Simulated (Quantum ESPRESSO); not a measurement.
# Collinear magnetic orders of FeBO3 with Quantum ESPRESSO, part 3 of 3

Does FeBO3 prefer parallel or opposed moments?

Quantum ESPRESSO 7.5; PBE with U = 4.5 eV on Fe d (ortho-atomic projectors); plane waves with GBRV 1.5 PBE potentials, no spin-orbit coupling.

So far, absolute magnetization (μB): step 2 (start 1: ferro ++) 10.0.

## 4. Run 3, typed as antiferro q=(0,0,1/2) +−+−

This order needs a doubled cell of 20 atoms.

Input file pw.in:

```
&CONTROL
  calculation = 'scf'
  prefix = 'pwscf'
  outdir = './tmp'
  pseudo_dir = './pseudo'
  disk_io = 'nowf'
/
&SYSTEM
  ibrav = 0
  celldm(1) = 8
  nat = 20
  ntyp = 4
  ecutwfc = 40
  ecutrho = 280
  nbnd = 96
  occupations = 'smearing'
  smearing = 'fd'
  degauss = 0.00146997
  nspin = 2
  starting_magnetization(1) = 0.25
  starting_magnetization(2) = -0.25
  starting_magnetization(3) = 0
  starting_magnetization(4) = 0
/
&ELECTRONS
  conv_thr = 4d-08
  electron_maxstep = 150
  mixing_beta = 0.3
/
ATOMIC_SPECIES
Fe1    55.8450 fe_pbe_v1.5.uspp.F.UPF
Fe2    55.8450 fe_pbe_v1.5.uspp.F.UPF
B      10.8100 b_pbe_v1.4.uspp.F.UPF
O      15.9990 o_pbe_v1.2.uspp.F.UPF
CELL_PARAMETERS alat
   0.5463670657824    0.3154451724974    1.1411583635084
  -0.5463670657824    0.3154451724974    1.1411583635084
   0.0000000000000   -1.2617806900369    2.2823167270168
ATOMIC_POSITIONS crystal
Fe1     0.0000000000    0.0000000000    0.0000000000
Fe2     0.0000000000    0.0000000000    0.5000000000
Fe1     0.5000000000    0.5000000000    0.2500000000
Fe2     0.5000000000    0.5000000000    0.7500000000
B       0.2500000000    0.2500000000    0.1250000000
B       0.2500000000    0.2500000000    0.6250000000
B       0.7500000000    0.7500000000    0.3750000000
B       0.7500000000    0.7500000000    0.8750000000
O       0.5481000000    0.9519000000    0.1250000000
O       0.5481000000    0.9519000000    0.6250000000
O       0.2500000000    0.5481000000    0.4759500000
O       0.2500000000    0.5481000000    0.9759500000
O       0.9519000000    0.2500000000    0.2740500000
O       0.9519000000    0.2500000000    0.7740500000
O       0.4519000000    0.0481000000    0.3750000000
O       0.4519000000    0.0481000000    0.8750000000
O       0.7500000000    0.4519000000    0.0240500000
O       0.7500000000    0.4519000000    0.5240500000
O       0.0481000000    0.7500000000    0.2259500000
O       0.0481000000    0.7500000000    0.7259500000
K_POINTS automatic
6 6 3 0 0 0
HUBBARD {ortho-atomic}
U Fe1-3d 4.5000
U Fe2-3d 4.5000
```

Started as:

```bash
OMP_NUM_THREADS=1 mpirun -n 4 pw.x -nk 4 -in pw.in > pw.out
```

Output:

```text
     [... lines left out ...]
Program PWSCF v.7.5 starts
     [... lines left out ...]
     number of atoms/cell      =           20
     [... lines left out ...]
     number of electrons       =       148.00
     number of Kohn-Sham states=           96
     kinetic-energy cutoff     =      40.0000  Ry
     charge density cutoff     =     280.0000  Ry
     scf convergence threshold =      4.0E-08
     [... lines left out ...]
      2 Sym. Ops. (no inversion) found ( 1 have fractional translation)
     [... lines left out ...]
     number of k points=    34  Fermi-Dirac smearing, width (Ry)=  0.0015
     [... lines left out ...]
     iteration # 13     ecut=    40.00 Ry     beta= 0.30
     [... lines left out ...]
     Magnetic moment per site  (integrated on atomic sphere of radius R)
     atom   1 (R=0.198)  charge= 13.0158  magn=  4.0421
     atom   2 (R=0.198)  charge= 13.0158  magn= -4.0421
     atom   3 (R=0.198)  charge= 13.0158  magn=  4.0421
     atom   4 (R=0.198)  charge= 13.0158  magn= -4.0421
     atom   5 (R=0.134)  charge=  0.7614  magn=  0.0033
     atom   6 (R=0.134)  charge=  0.7614  magn= -0.0033
     atom   7 (R=0.134)  charge=  0.7616  magn= -0.0000
     atom   8 (R=0.134)  charge=  0.7616  magn= -0.0000
     atom   9 (R=0.134)  charge=  3.6833  magn=  0.1252
     atom  10 (R=0.134)  charge=  3.6833  magn= -0.1252
     atom  11 (R=0.134)  charge=  3.6816  magn=  0.0003
     atom  12 (R=0.134)  charge=  3.6816  magn= -0.0003
     atom  13 (R=0.134)  charge=  3.6816  magn= -0.0003
     atom  14 (R=0.134)  charge=  3.6816  magn=  0.0003
     atom  15 (R=0.134)  charge=  3.6815  magn= -0.0000
     atom  16 (R=0.134)  charge=  3.6815  magn= -0.0000
     atom  17 (R=0.134)  charge=  3.6831  magn=  0.1121
     atom  18 (R=0.134)  charge=  3.6831  magn= -0.1121
     atom  19 (R=0.134)  charge=  3.6831  magn=  0.1121
     atom  20 (R=0.134)  charge=  3.6831  magn= -0.1121
     [... lines left out ...]
     Tr[ns(  1)] (up, down, total) =   4.98257  0.65473  5.63729
     [... lines left out ...]
     Tr[ns(  2)] (up, down, total) =   0.65473  4.98257  5.63730
     [... lines left out ...]
     Tr[ns(  3)] (up, down, total) =   4.98257  0.65473  5.63729
     [... lines left out ...]
     Tr[ns(  4)] (up, down, total) =   0.65473  4.98257  5.63730
     [... lines left out ...]
     the Fermi energy is     9.9344 ev
!    total energy              =   -1414.99954182 Ry
     estimated scf accuracy    <       0.00000002 Ry
     smearing contrib. (-TS)   =      -0.00000000 Ry
     [... lines left out ...]
     total magnetization       =    -0.00 Bohr mag/cell
     absolute magnetization    =    18.81 Bohr mag/cell
     convergence has been achieved in  13 iterations
```

It took 10 min on 4 MPI ranks of Intel Xeon at 2.70GHz, shared host; peak memory 1.6 GiB.

Spin moment in the atom's sphere by atom:

| atom | spin moment in the atom's sphere (μB) |
| --- | --- |
| Fe1 | 4.04 |
| Fe2 | -4.04 |
| Fe3 | 4.04 |
| Fe4 | -4.04 |
| B5 | 0.00 |
| B6 | 0.00 |
| B7 | 0.00 |
| B8 | 0.00 |
| O9 | 0.13 |
| O10 | -0.13 |
| O11 | 0.00 |
| O12 | 0.00 |
| O13 | 0.00 |
| O14 | 0.00 |
| O15 | 0.00 |
| O16 | 0.00 |
| O17 | 0.11 |
| O18 | -0.11 |
| O19 | 0.11 |
| O20 | -0.11 |

Numbers from this step:

```
smearing term TS       : 6.56e-17 eV
magnetization          : 0 μB
absolute magnetization : 18.81 μB
final state            : antiferromagnetic
```

## 5. Run 4 (antiferro +−)

Input file pw.in:

```
&CONTROL
  calculation = 'scf'
  prefix = 'pwscf'
  outdir = './tmp'
  pseudo_dir = './pseudo'
  disk_io = 'nowf'
/
&SYSTEM
  ibrav = 0
  celldm(1) = 8
  nat = 10
  ntyp = 4
  ecutwfc = 40
  ecutrho = 280
  nbnd = 50
  occupations = 'smearing'
  smearing = 'fd'
  degauss = 0.00146997
  nspin = 2
  starting_magnetization(1) = 0.25
  starting_magnetization(2) = -0.25
  starting_magnetization(3) = 0
  starting_magnetization(4) = 0
/
&ELECTRONS
  conv_thr = 2d-08
  electron_maxstep = 150
  mixing_beta = 0.3
/
ATOMIC_SPECIES
Fe1    55.8450 fe_pbe_v1.5.uspp.F.UPF
Fe2    55.8450 fe_pbe_v1.5.uspp.F.UPF
B      10.8100 b_pbe_v1.4.uspp.F.UPF
O      15.9990 o_pbe_v1.2.uspp.F.UPF
CELL_PARAMETERS alat
   0.5463670657824    0.3154451724974    1.1411583635084
  -0.5463670657824    0.3154451724974    1.1411583635084
   0.0000000000000   -0.6308903450185    1.1411583635084
ATOMIC_POSITIONS crystal
Fe1     0.0000000000    0.0000000000    0.0000000000
Fe2     0.5000000000    0.5000000000    0.5000000000
B       0.2500000000    0.2500000000    0.2500000000
B       0.7500000000    0.7500000000    0.7500000000
O       0.5481000000    0.9519000000    0.2500000000
O       0.2500000000    0.5481000000    0.9519000000
O       0.9519000000    0.2500000000    0.5481000000
O       0.4519000000    0.0481000000    0.7500000000
O       0.7500000000    0.4519000000    0.0481000000
O       0.0481000000    0.7500000000    0.4519000000
K_POINTS automatic
6 6 6 0 0 0
HUBBARD {ortho-atomic}
U Fe1-3d 4.5000
U Fe2-3d 4.5000
```

Output:

```text
     [... lines left out ...]
Program PWSCF v.7.5 starts
     [... lines left out ...]
     number of atoms/cell      =           10
     [... lines left out ...]
     number of electrons       =        74.00
     number of Kohn-Sham states=           50
     kinetic-energy cutoff     =      40.0000  Ry
     charge density cutoff     =     280.0000  Ry
     scf convergence threshold =      2.0E-08
     [... lines left out ...]
      6 Sym. Ops., with inversion, found
     [... lines left out ...]
     number of k points=    40  Fermi-Dirac smearing, width (Ry)=  0.0015
     [... lines left out ...]
     iteration # 12     ecut=    40.00 Ry     beta= 0.30
     [... lines left out ...]
     Magnetic moment per site  (integrated on atomic sphere of radius R)
     atom   1 (R=0.198)  charge= 13.0205  magn=  4.0206
     atom   2 (R=0.198)  charge= 13.0205  magn= -4.0206
     atom   3 (R=0.134)  charge=  0.7615  magn=  0.0000
     atom   4 (R=0.134)  charge=  0.7615  magn=  0.0000
     atom   5 (R=0.134)  charge=  3.6814  magn= -0.0000
     atom   6 (R=0.134)  charge=  3.6814  magn= -0.0000
     atom   7 (R=0.134)  charge=  3.6814  magn= -0.0000
     atom   8 (R=0.134)  charge=  3.6814  magn= -0.0000
     atom   9 (R=0.134)  charge=  3.6814  magn= -0.0000
     atom  10 (R=0.134)  charge=  3.6814  magn= -0.0000
     [... lines left out ...]
     Tr[ns(  1)] (up, down, total) =   4.97867  0.67034  5.64901
     [... lines left out ...]
     Tr[ns(  2)] (up, down, total) =   0.67034  4.97867  5.64901
     [... lines left out ...]
     the Fermi energy is     9.0918 ev
!    total energy              =    -707.50810757 Ry
     estimated scf accuracy    <          2.8E-09 Ry
     smearing contrib. (-TS)   =       0.00000000 Ry
     [... lines left out ...]
     total magnetization       =     0.00 Bohr mag/cell
     absolute magnetization    =     8.98 Bohr mag/cell
     convergence has been achieved in  12 iterations
```

Run time: 2.6 min. Hardware: 4 MPI ranks; peak memory 0.78 GiB.

Numbers from this step:

* smearing term TS: 0 eV
* magnetization: 0 μB
* absolute magnetization: 8.982 μB
* final state: antiferromagnetic
* largest moment: 4.021 μB

## 6. Run 5, typed as antiferro q=(1/2,1/2,1/2) +−+−

This order needs a doubled cell of 20 atoms.

Input file pw.in:

```
&CONTROL
  calculation = 'scf'
  prefix = 'pwscf'
  outdir = './tmp'
  pseudo_dir = './pseudo'
  disk_io = 'nowf'
/
&SYSTEM
  ibrav = 0
  celldm(1) = 8
  nat = 20
  ntyp = 4
  ecutwfc = 40
  ecutrho = 280
  nbnd = 96
  occupations = 'smearing'
  smearing = 'fd'
  degauss = 0.00146997
  nspin = 2
  starting_magnetization(1) = 0.25
  starting_magnetization(2) = -0.25
  starting_magnetization(3) = 0
  starting_magnetization(4) = 0
/
&ELECTRONS
  conv_thr = 4d-08
  electron_maxstep = 150
  mixing_beta = 0.3
/
ATOMIC_SPECIES
Fe1    55.8450 fe_pbe_v1.5.uspp.F.UPF
Fe2    55.8450 fe_pbe_v1.5.uspp.F.UPF
B      10.8100 b_pbe_v1.4.uspp.F.UPF
O      15.9990 o_pbe_v1.2.uspp.F.UPF
CELL_PARAMETERS alat
   1.0927341315649    0.6308903449948    2.2823167270168
   0.0000000000000    0.6308903449948    2.2823167270168
   0.5463670657824   -0.3154451725210    2.2823167270168
ATOMIC_POSITIONS crystal
Fe1     0.0000000000    0.0000000000    0.0000000000
Fe2     0.5000000000    0.0000000000    0.0000000000
Fe1     0.7500000000    0.5000000000    0.5000000000
Fe2     0.2500000000    0.5000000000    0.5000000000
B       0.8750000000    0.2500000000    0.2500000000
B       0.3750000000    0.2500000000    0.2500000000
B       0.6250000000    0.7500000000    0.7500000000
B       0.1250000000    0.7500000000    0.7500000000
O       0.6731000000    0.9519000000    0.2500000000
O       0.1731000000    0.9519000000    0.2500000000
O       0.3750000000    0.5481000000    0.9519000000
O       0.8750000000    0.5481000000    0.9519000000
O       0.0769000000    0.2500000000    0.5481000000
O       0.5769000000    0.2500000000    0.5481000000
O       0.8269000000    0.0481000000    0.7500000000
O       0.3269000000    0.0481000000    0.7500000000
O       0.1250000000    0.4519000000    0.0481000000
O       0.6250000000    0.4519000000    0.0481000000
O       0.4231000000    0.7500000000    0.4519000000
O       0.9231000000    0.7500000000    0.4519000000
K_POINTS automatic
3 6 6 0 0 0
HUBBARD {ortho-atomic}
U Fe1-3d 4.5000
U Fe2-3d 4.5000
```

Output:

```text
     [... lines left out ...]
Program PWSCF v.7.5 starts
     [... lines left out ...]
     number of atoms/cell      =           20
     [... lines left out ...]
     number of electrons       =       148.00
     number of Kohn-Sham states=           96
     kinetic-energy cutoff     =      40.0000  Ry
     charge density cutoff     =     280.0000  Ry
     scf convergence threshold =      4.0E-08
     [... lines left out ...]
      6 Sym. Ops. (no inversion) found ( 3 have fractional translation)
     [... lines left out ...]
     number of k points=    16  Fermi-Dirac smearing, width (Ry)=  0.0015
     [... lines left out ...]
     iteration # 12     ecut=    40.00 Ry     beta= 0.30
     [... lines left out ...]
     Magnetic moment per site  (integrated on atomic sphere of radius R)
     atom   1 (R=0.198)  charge= 13.0152  magn=  4.0439
     atom   2 (R=0.198)  charge= 13.0152  magn= -4.0439
     atom   3 (R=0.198)  charge= 13.0152  magn=  4.0439
     atom   4 (R=0.198)  charge= 13.0152  magn= -4.0439
     atom   5 (R=0.134)  charge=  0.7620  magn= -0.0103
     atom   6 (R=0.134)  charge=  0.7620  magn=  0.0103
     atom   7 (R=0.134)  charge=  0.7616  magn=  0.0000
     atom   8 (R=0.134)  charge=  0.7616  magn=  0.0000
     atom   9 (R=0.134)  charge=  3.6832  magn=  0.1268
     atom  10 (R=0.134)  charge=  3.6832  magn= -0.1268
     atom  11 (R=0.134)  charge=  3.6853  magn=  0.1269
     atom  12 (R=0.134)  charge=  3.6853  magn= -0.1269
     atom  13 (R=0.134)  charge=  3.6832  magn=  0.1268
     atom  14 (R=0.134)  charge=  3.6832  magn= -0.1268
     atom  15 (R=0.134)  charge=  3.6809  magn=  0.0000
     atom  16 (R=0.134)  charge=  3.6809  magn= -0.0000
     atom  17 (R=0.134)  charge=  3.6831  magn=  0.0000
     atom  18 (R=0.134)  charge=  3.6831  magn=  0.0000
     atom  19 (R=0.134)  charge=  3.6809  magn= -0.0000
     atom  20 (R=0.134)  charge=  3.6809  magn=  0.0000
     [... lines left out ...]
     Tr[ns(  1)] (up, down, total) =   4.98290  0.65340  5.63631
     [... lines left out ...]
     Tr[ns(  2)] (up, down, total) =   0.65340  4.98290  5.63630
     [... lines left out ...]
     Tr[ns(  3)] (up, down, total) =   4.98290  0.65340  5.63631
     [... lines left out ...]
     Tr[ns(  4)] (up, down, total) =   0.65340  4.98290  5.63630
     [... lines left out ...]
     the Fermi energy is     9.7816 ev
!    total energy              =   -1414.99872377 Ry
     estimated scf accuracy    <       0.00000004 Ry
     smearing contrib. (-TS)   =       0.00000000 Ry
     [... lines left out ...]
     total magnetization       =     0.00 Bohr mag/cell
     absolute magnetization    =    18.92 Bohr mag/cell
     convergence has been achieved in  12 iterations
```

Run time: 16 min. Hardware: 4 MPI ranks; peak memory 2.2 GiB.

Numbers from this step:

| Quantity | Value |
| --- | --- |
| smearing term TS | 0 eV |
| magnetization | 0 μB |
| absolute magnetization | 18.92 μB |
| final state | antiferromagnetic |
| largest moment | 4.044 μB |

## 7. Energies of the orders

An order is kept where moments of 0.15 μB or more survive with the typed signs; meshes match where a doubled cell samples the same k points as the first cell.

Orders:

| start | final state | typed order kept | energy over the lowest (meV a seeded atom) | largest site moment (μB) | net moment (μB a cell of the first run) | mesh matched | CPU time (s) |
| --- | --- | --- | --- | --- | --- | --- | --- |
| ferro ++ | ferromagnetic | yes | 125.7 | 4.072 | 10 | yes | 467.8 |
| antiferro q=(0,1/2,1/2) +--+ | antiferromagnetic | yes | 73.71 | 4.049 | 0 | yes | 4551 |
| antiferro q=(0,0,1/2) +-+- | antiferromagnetic | yes | 56.71 | 4.042 | 0 | yes | 2400 |
| antiferro +- | antiferromagnetic | yes | 0 | 4.021 | 0 | yes | 613.6 |
| antiferro q=(1/2,1/2,1/2) +-+- | antiferromagnetic | yes | 59.5 | 4.044 | 0 | yes | 3885 |

## 8. Occupations of the corrected shells in the lowest state

Occupations of the Hubbard shells:

| block | type | shell | spin | electrons | occupation numbers |
| --- | --- | --- | --- | --- | --- |
| 1 | Fe1 | 3d | up | 4.979 | 0.993 0.993 0.997 0.997 0.998 |
| 1 | Fe1 | 3d | down | 0.6703 | 0.056 0.056 0.080 0.239 0.239 |
| 2 | Fe2 | 3d | up | 0.6703 | 0.056 0.056 0.080 0.239 0.239 |
| 2 | Fe2 | 3d | down | 4.979 | 0.993 0.993 0.997 0.997 0.998 |

## 9. Summary of results

```yaml
lowest_state_found: antiferromagnetic (from antiferro +-)
largest_site_moment: 4.02 μB
next_state_with_moments: antiferromagnetic, 56.7 meV a seeded atom higher
```

In words: This is the lowest of 5 collinear or spinless starts, no proof of the ground state.

[Logs and program files are shortened in this print: banners, set-up blocks, solver, clock and traceback lines can be left out without a mark of their own.]

[Logs are printed without paths, hosts, clocks, repeated set-up lines and the standing remarks that a program may print on its own settings, such as how far it seeks lower states.]

[Hosts, paths, dates, database ids (printed as entryN), source tags and the programs' standing remarks are cut or masked in the printed files.]

[Where a cell is said to come from a database of computed structures, the database is the Materials Project.]
